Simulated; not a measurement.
# Cd_Li in LiNbF6 (R-3), charge 0, part 2 of 2

Wanted: the geometry of Cd_Li at charge 0 in LiNbF6 (R-3), and the states that it brings. We take a cell of 64 host atoms with 1 Li taken out and 1 Cd put in.

Plane-wave PAW DFT, PBEsol; relaxation and single points of a defect supercell.

So far: Starting point; Relaxation, PBEsol.

## 3. Single point

Level of this step: plane-wave PAW DFT, PBEsol; single point of a neutral defect supercell on the structure relaxed with PBEsol.

The relaxed structure is kept and the sampling changed to a 2×2×2 shifted mesh. This run also reports how far each state near the gap is spread, and the spin density at the nuclei.

The sampling is now a 2×2×2 shifted mesh.

File q0_M1.point/input.yaml:

```yaml
crystal:
  checkpoint: "../q0_M1.relax.run"
  host: checkpoint
basis:
  ecutwfc: 420
  xc_grid: 2
hamiltonian:
  xc: pbesol
kpoints:
  mp_grid: { grid: [2, 2, 2], shift: [0.5, 0.5, 0.5] }
magnetization:
  spin_polarized: true
  initial_magnetization: 1
  spin_locking: { lock_magnetization: hard }
scf:
  occupations: { method: fermi_dirac, width: 0.01 }
  max_iter: 100
output:
  forces: true
  eigenvalues: true
  charged_corrections:
    epsilon: 2.11
    static_epsilon: 6.37
    defect_position: [0.25, 0.25, 0.75]
  eigenstates: { localisation: true }
  populations: true
  efg: {}
  band_densities: [{ bands: [v1, v1] }, { bands: [c1, c1] }]
  write_density: true
  write_potential: true
  volumetric_format: npy
checkpoint:
  read: "../q0_M1.relax.run"
  write: "../q0_M1.point.run"
  compress: false
  write_wavefunctions: false
  write_every: 100000
```

The run is started by

```console
> dft run input.yaml --threads 4 --pin off --max-ram 7536MiB --backend cpu --events-out ev --progress --plain --runs-dir out
```

Numbers of over 12 decimals in the logs are rounded to 6 here.

What it wrote:

```text
[...]
crystal.checkpoint: the structure is that of <dir>, a `relax` run, at its step 9: its result, under pbesol at a charge of 0 e; 64 atoms read, 0 with a starting moment; crystal.structure_sha256 for this input is
Nb, Cd: output.efg is read without spin–orbit coupling, which moves field gradients at and beside such atoms by some per cent and up to a factor of two; PAW files take it under magnetization.noncollinear and magnetization.spin_orbit
[...]
Crystal: 64 atoms, lattice volume = 972.017 Å³
Basis set: ecut = 420 eV, 18907 PW (Γ), exchange–correlation on 150×150×150 points (8 copies of the dense FFT grid, shifted against one another)
Bands: 305, of which v1, the nominal top of the filled ones, is band 241 counted from 1 (240 counted from 0)
Symmetry: 1 space group operations
[...]
k-points: 4 of 8 (time reversal used)
[...]
Starting moments: Σ|m| = 1 μB on 64 of 64 sites; this step starts from the density that it was given
[...]
SCF iter  65: F=-84053.182408 eV  HF=-84053.182408 eV  |F-HF|=2.62e-10  |Δ(HF+E_count)|=  1.46e-10  Δρ=3.73e-7 (↑3.73e-7 ↓1.02e-7)  dr2=4.46e-10  dr2_m=4.42e-10  M=1.000 μB ∫|m|=1.054 μB  ethr=1.00e-12  ⟨swp⟩=5.0  Hψ=10063  notcnv=0
SCF 1 converged in 65 iterations: F = -84053.182408 eV  dr2 = 4.46e-10
[...]
at 1 of the mixer's solves, the last at iteration 26, it left a direction of its history that read negative out of its fit and stepped the other way along it
SCF converged after 65 iterations
Stability checked in part: among states of this total moment the steps that led to this state did not find it unstable. No probe was made; neither looks for a lower state of another moment (fixed_total_moment; see scf.lower_state_search)
Magnetization: 1.0000 μB (241.0000 up, 240.0000 down)
Absolute magnetization: 1.0599 μB (∫|ρ↑−ρ↓|, with the PAW one-centre terms)
[...]
Per-site moments (μB) at R_I (Å): [(3.373609432626822e-5, 0.836500), (0.076737, 0.780514), (0.000428411, 0.786283), [... 61 left out ...]
Free energy (F): -84053.182408 eV
[...]
Internal energy: -84053.165494 eV  (E = F + TS)
E sigma→0 (E₀):  -84053.173951 eV
Entropy (-TS):   -0.016914 eV (-0.264 meV/atom)
Fermi energy:    4.776499 (↑ 4.776499, ↓ 2.087820) eV
[...]
--- Forces (eV/Å), atoms counted from 1 ---
  atom   1  Li    -0.00186777    -0.00108099    -0.00266451
  atom   2  Nb     0.00063128     0.02175942     0.03092292
  [... 6 atoms left out ...]
  atom   9  Cd    -0.00237068    -0.00317040     0.00091777
  [... 1 atom left out ...]
  atom  11  F     -0.01514175    -0.00534372    -0.00506760
  atom  12  F     -0.00199086     0.00418013     0.00011857
  atom  13  F      0.00592858    -0.01703742     0.00767912
  atom  14  F      0.01080699     0.00480801     0.00408937
  atom  15  F      0.00126798    -0.00398876     0.00116376
  atom  16  F     -0.00911296     0.01816561    -0.00565143
  [... 9 atoms left out ...]
  atom  26  Nb     0.00596468    -0.01820684     0.01095370
  [... 7 atoms left out ...]
  atom  34  Nb    -0.00411421     0.02404719    -0.02207289
  [... 23 atoms left out ...]
  atom  58  Nb    -0.00450130    -0.01909342    -0.03369437
  [... 6 atoms left out ...]
  max |Σ_I F_I| component: 6.05e-6 eV/Å
--- PAW observables at the nuclei: V_zz in 10²¹ V/m², potentials from the cell's mean, atoms counted from 1 ---
  [... 16 lines on atoms farther from the defect left out ...]
  atom   9  Cd V_zz =    +1.153372   η = 0.6239   by run symmetry: allowed
            electrostatic potential = -7699.539808 V   contact ρ = 1034297.981609 e/Å³   contact ρ_s (e/Å³): all electrons +0.576588, valence +0.572443
  [... 2 lines on atoms farther from the defect left out ...]
  atom  11  F  V_zz =    +8.742211   η = 0.0968   by run symmetry: allowed
[...]
atom  12  F  V_zz =    +8.651431   η = 0.0976   by run symmetry: allowed
[...]
atom  13  F  V_zz =    +8.366521   η = 0.1232   by run symmetry: allowed
[...]
atom  14  F  V_zz =    +8.732712   η = 0.0979   by run symmetry: allowed
[...]
atom  15  F  V_zz =    +8.648205   η = 0.1033   by run symmetry: allowed
[...]
atom  16  F  V_zz =    +8.381208   η = 0.1258   by run symmetry: allowed
[...]
atom  26  Nb V_zz =    +2.331586   η = 0.6004   by run symmetry: allowed
[...]
atom  34  Nb V_zz =    +2.320032   η = 0.4335   by run symmetry: allowed
[...]
atom  58  Nb V_zz =    +2.211550   η = 0.5335   by run symmetry: allowed
[...]
--- Band table (eV; the first three rows and the last of 8) ---
[...]
[... further k-points left out ...]
--- Löwdin populations: 64 sites ---
  site symbol       q [e]    m [muB]
     0     Li      2.2398    -0.0000
     1     Nb     11.0953     0.1329
  [... 6 atoms left out ...]
     8     Cd     18.3944     0.0043
  [... 1 atom left out ...]
    10      F      7.4838     0.0046
    11      F      7.4835     0.0044
    12      F      7.4825     0.0037
    13      F      7.4841     0.0046
    14      F      7.4837     0.0044
    15      F      7.4829     0.0038
  [... 9 atoms left out ...]
    25     Nb     11.0925     0.1210
  [... 7 atoms left out ...]
    33     Nb     11.0919     0.1179
  [... 23 atoms left out ...]
    57     Nb     11.0956     0.1348
  [... 6 atoms left out ...]
  spilling = 0.004337 (of n_electrons = 481.000000)
--- Band densities, each state counted as filled ---
  window                                       electrons  max residual (eV)  cut levels
  bands: [v1, v1]                    1.000000 + 1.000000             1.6e-4           0
  bands: [c1, c1]                    1.000000 + 1.000000             1.9e-4           0
```

Wall time 8.9 min (4 threads of Intel Xeon 6975P-C (Granite Rapids), shared host); peak memory 5.8 GiB; 32 min of CPU time.

Under PBEsol at a 2×2×2 shifted mesh the largest force component on this structure is 0.04 eV/Å.

From eigenstates.tsv, first k-point; energies on the run's zero. The participation number counts the atoms that a state is spread over, of 64; bands count from 0.

| spin | band | energy (eV) | occupation | participation | largest share on | share |
| --- | --- | --- | --- | --- | --- | --- |
| down | 234 | -0.816 | 1.00 | 16.1 | Cd9 | 0.12 |
| down | 235 | -0.810 | 1.00 | 30.9 | F5 | 0.05 |
| down | 236 | -0.794 | 1.00 | 16.6 | F27 | 0.07 |
| down | 237 | -0.697 | 1.00 | 16.6 | F44 | 0.07 |
| down | 238 | -0.683 | 1.00 | 16.3 | F24 | 0.07 |
| down | 239 | -0.677 | 1.00 | 16.3 | F5 | 0.08 |
| down | 240 | 4.853 | 0.00 | 6.9 | Nb50 | 0.26 |
| down | 241 | 4.867 | 0.00 | 6.8 | Nb10 | 0.27 |
| down | 242 | 4.871 | 0.00 | 6.8 | Nb50 | 0.26 |
| down | 243 | 4.876 | 0.00 | 7.0 | Nb10 | 0.26 |
| down | 244 | 4.891 | 0.00 | 7.0 | Nb50 | 0.26 |
| up | 236 | -0.806 | 1.00 | 18.2 | F31 | 0.07 |
| up | 237 | -0.697 | 1.00 | 16.6 | F44 | 0.07 |
| up | 238 | -0.682 | 1.00 | 16.3 | F24 | 0.07 |
| up | 239 | -0.677 | 1.00 | 16.3 | F5 | 0.08 |
| up | 240 | 4.759 | 0.85 | 12.5 | Nb42 | 0.14 |
| up | 241 | 4.784 | 0.32 | 13.7 | Nb26 | 0.15 |
| up | 242 | 4.792 | 0.18 | 11.4 | Nb34 | 0.20 |
| up | 243 | 4.802 | 0.07 | 12.5 | Nb34 | 0.18 |
| up | 244 | 4.819 | 0.01 | 12.6 | Nb26 | 0.17 |
| up | 245 | 4.823 | 0.01 | 14.7 | Nb2 | 0.15 |
| up | 246 | 4.828 | 0.01 | 11.2 | Nb50 | 0.18 |

Valence electrons by atom (Löwdin), nearest atoms first, with the excess over far atoms of the same element, which can also hold differences between inequivalent host sites (the log counts sites from 0):

| atom | distance from the centre (Å) | electrons | excess |
| --- | --- | --- | --- |
| Cd9 | 0.01 | 18.394 | - |
| F14 | 2.17 | 7.484 | 0.076 |
| F12 | 2.17 | 7.484 | 0.076 |
| F11 | 2.18 | 7.484 | 0.076 |
| F15 | 2.19 | 7.484 | 0.076 |
| F16 | 2.20 | 7.483 | 0.075 |
| F13 | 2.20 | 7.483 | 0.075 |
| Nb34 | 4.04 | 11.092 | 0.025 |

The largest moments in the atoms' spheres: Nb42 0.08, Nb18 0.08, Nb58 0.08, Nb2 0.08, Nb26 0.07, Nb34 0.07 μB.

Isotropic hyperfine couplings from the contact spin densities (Fermi contact term with core polarisation, no dipolar part), the largest:

| atom | isotope | distance from the centre (Å) | contact spin density (e/Å³) | A (MHz) |
| --- | --- | --- | --- | --- |
| Cd9 | 111Cd | 0.01 | 0.577 | -81.3 |
| Nb42 | 93Nb | 4.06 | -0.420 | -68.3 |
| Nb18 | 93Nb | 4.07 | -0.412 | -67.0 |
| Nb58 | 93Nb | 4.05 | -0.401 | -65.3 |
| Nb2 | 93Nb | 4.07 | -0.395 | -64.3 |
| Nb26 | 93Nb | 4.04 | -0.359 | -58.4 |
| Nb34 | 93Nb | 4.04 | -0.351 | -57.0 |
| F14 | 19F | 2.17 | 0.00923 | 5.8 |
| F15 | 19F | 2.19 | 0.00918 | 5.7 |
| Nb10 | 93Nb | 6.80 | -0.0340 | -5.5 |

Spin density in the ac plane at fractional y = 0.250, through the centre, with atoms of Li and Cd within 0.45 Å of it.

Ten even steps from '0' (-0.52 × 1e-4 e/Å³) to '9' (7.73 × 1e-4 e/Å³), each cell a mean:
```
0000011110000000000000000000000
1111112221100000000000000000000
1222333333210000000000000000000
2333454455310001100000000000000
1111353125421001120000000000000
0000342971421000111000000000111
1011353362530010001000000000121
1001256523642121000011000000022
0000135555543332000000000000001
0000013333322211000000000000000
0000011111111110000000000000000
0000000111000000000000000000000
0000000111000000111110000000000
0000000111100000112220000000000
0000000011110000112210000000000
0000000000000000011100000110000
0000000000000000000000000110000
0000000000000000000000000000000
0000000000000000000000000000000
0000000000000000000011000000000
0000000000000000000000000011110
0000012111000000000000000122211
0000011110000000000000000012111
0000001110000000000000000000100
```
Columns run along a (11.1 Å), rows up along c (11.1 Å). Atoms in or near the plane, at fractional coordinates: Li at (0.25, 0.25), Cd at (0.25, 0.75), Li at (0.75, 0.25), Li at (0.75, 0.75).

Valence density in the ac plane at fractional y = 0.250, through the centre, with atoms of Li and Cd within 0.45 Å of it. It is the smooth field of the valence electrons, not physical close to the nuclei.

Ten steps, logarithmic in the rise over the least value, from '_' (0 e/Å³) to '@' (21 e/Å³), each cell a mean:
```
______________________________________________________________
______________________________________________________________
______________________________________________________________
__........--==--::..____________......________________________
__......::++##%%**--..____________....____..----..____________
________..==%%@@@@##--..__________________..**##++____________
__________::++%%@@%%++::....________________--**++::__________
____________::==****==::......________________....______....__
______________....::....____..____________________________..__
______________________________________________________________
______________________________________________________________
______________________________________________________________
______________________________________________________________
______________________________________________________________
______________________________________________________________
____________________..________________________________________
____________--==::________________________..==--..____________
____________==##**--______________________..**##++____________
____________..++**==________________________--**++::__________
________________....__________________________....____________
__________..__________________________________________________
______________________________________________________________
______________________________________________________________
______________________________________________________________
```
Columns run along a (11.1 Å), rows up along c (11.1 Å). Atoms in or near the plane, at fractional coordinates: Li at (0.25, 0.25), Cd at (0.25, 0.75), Li at (0.75, 0.25), Li at (0.75, 0.75).

Electrostatic potential energy in the ac plane at fractional y = 0.250, through the centre, with atoms of Li and Cd within 0.45 Å of it. With pseudopotentials it is smooth inside the atoms' cores, unlike the true potential.

Values in eV, 13 rows by 16 columns, each cell a mean:
```
  8   8   7   8   8   8   8   9   9   9   9   9   9   9   9   9
  8   6   2  -1   4   7   8   9   9   8   7   6   8   9   9   9
  8   6  -8 -20 -15   0   8   9   9   8   4 -11  -5   6   9   9
  9   8   1 -16 -20 -13   5   8   9   9   6  -7 -17   0   8   9
  9   8   7   3  -6  -4   5   7   9   9   9   7   4   5   7   8
  9   8   8   8   7   7   7   8   9   9   9   9   9   8   9   9
  9   9   9   9   9   8   8   8   9   9   9   9   9   9   9   9
  9   9   8   8   9   9   9   9   9   9   8   8   9   9   8   8
  9   8   5  -1   4   8   9   9   9   8   5   0   4   8   9   9
  9   8   5 -14 -16   3   8   9   9   8   5 -14 -16   3   8   9
  9   9   8   3  -6   2   8   9   9   9   8   3  -6   2   8   9
  9   9   9   8   7   7   8   9   9   8   9   8   8   7   8   9
  9   8   8   9   9   9   9   9   9   9   9   9   9   9   9   9
```
Columns run along a (11.1 Å; values clipped at the 3rd and 97th percentile), rows up along c (11.1 Å). Atoms in or near the plane, at fractional coordinates: Li at (0.25, 0.25), Cd at (0.25, 0.75), Li at (0.75, 0.25), Li at (0.75, 0.75).

From the caveats of place-levels on the PBEsol run of this state at a 2×2×2 shifted mesh, each cut to its opening words:

- charge 0 (1 μB): its alignment with the host at atomic sites is doubtful: the mean over the far sites moves by -0.1840 eV from their farther parts to their nearer, more than [...]

## 4. Summary of results

| Property | Result |
| --- | --- |
| charge | 0 |
| total moment | 1.00 μB, locked in the input |
| energy gained in the first finished relaxation of this state as set up | 2.27 eV, from the randomly displaced start |
| largest displacement from the ideal sites | 0.50 Å |
| neighbours of Cd9 | F 2.18, F 2.18, F 2.18, F 2.18, F 2.20, F 2.20 Å |
| move of Cd9 off its site | 0.00 Å |
| states at the filling edge | filled in part |

What this shows: At charge 0 the cell relaxes by 2.27 eV from its start (a figure that depends in part on that start) in its first finished relaxation; after the last one (PBEsol) atoms stand up to 0.50 Å from the ideal sites. place-levels (PBEsol) holds charge 0 at 1 μB, and puts (+1/0) at 5.22 eV above the valence top, with a gap of 5.46 eV. The energy fell by 2.272 eV from the randomly displaced start; against the sites as typed, F16 ends farthest off, by 0.50 Å, once the mean shift is taken out. Under PBEsol at a 2×2×2 shifted mesh, some levels at the filling edge are filled in part, under a smearing of 0.01 eV. Keep in mind: PBEsol makes the gap too small and tends to spread out bound carriers; spin–orbit coupling, which can matter with heavy atoms, is left out.

[Logs are printed without paths, hosts, clocks, repeated set-up lines and the standing remarks that a program may print on its own settings, such as how far it seeks lower states.]

[Hosts, paths, dates, database ids (printed as entryN), source tags and the programs' standing remarks are cut or masked in the printed files.]

[A defect's name tells the site on which it was built; relaxed atoms can leave that site.]

[For some hosts the program warned that the k-mesh of the response run may be too coarse for force constants and the static dielectric constant; such warnings are not shown here.]
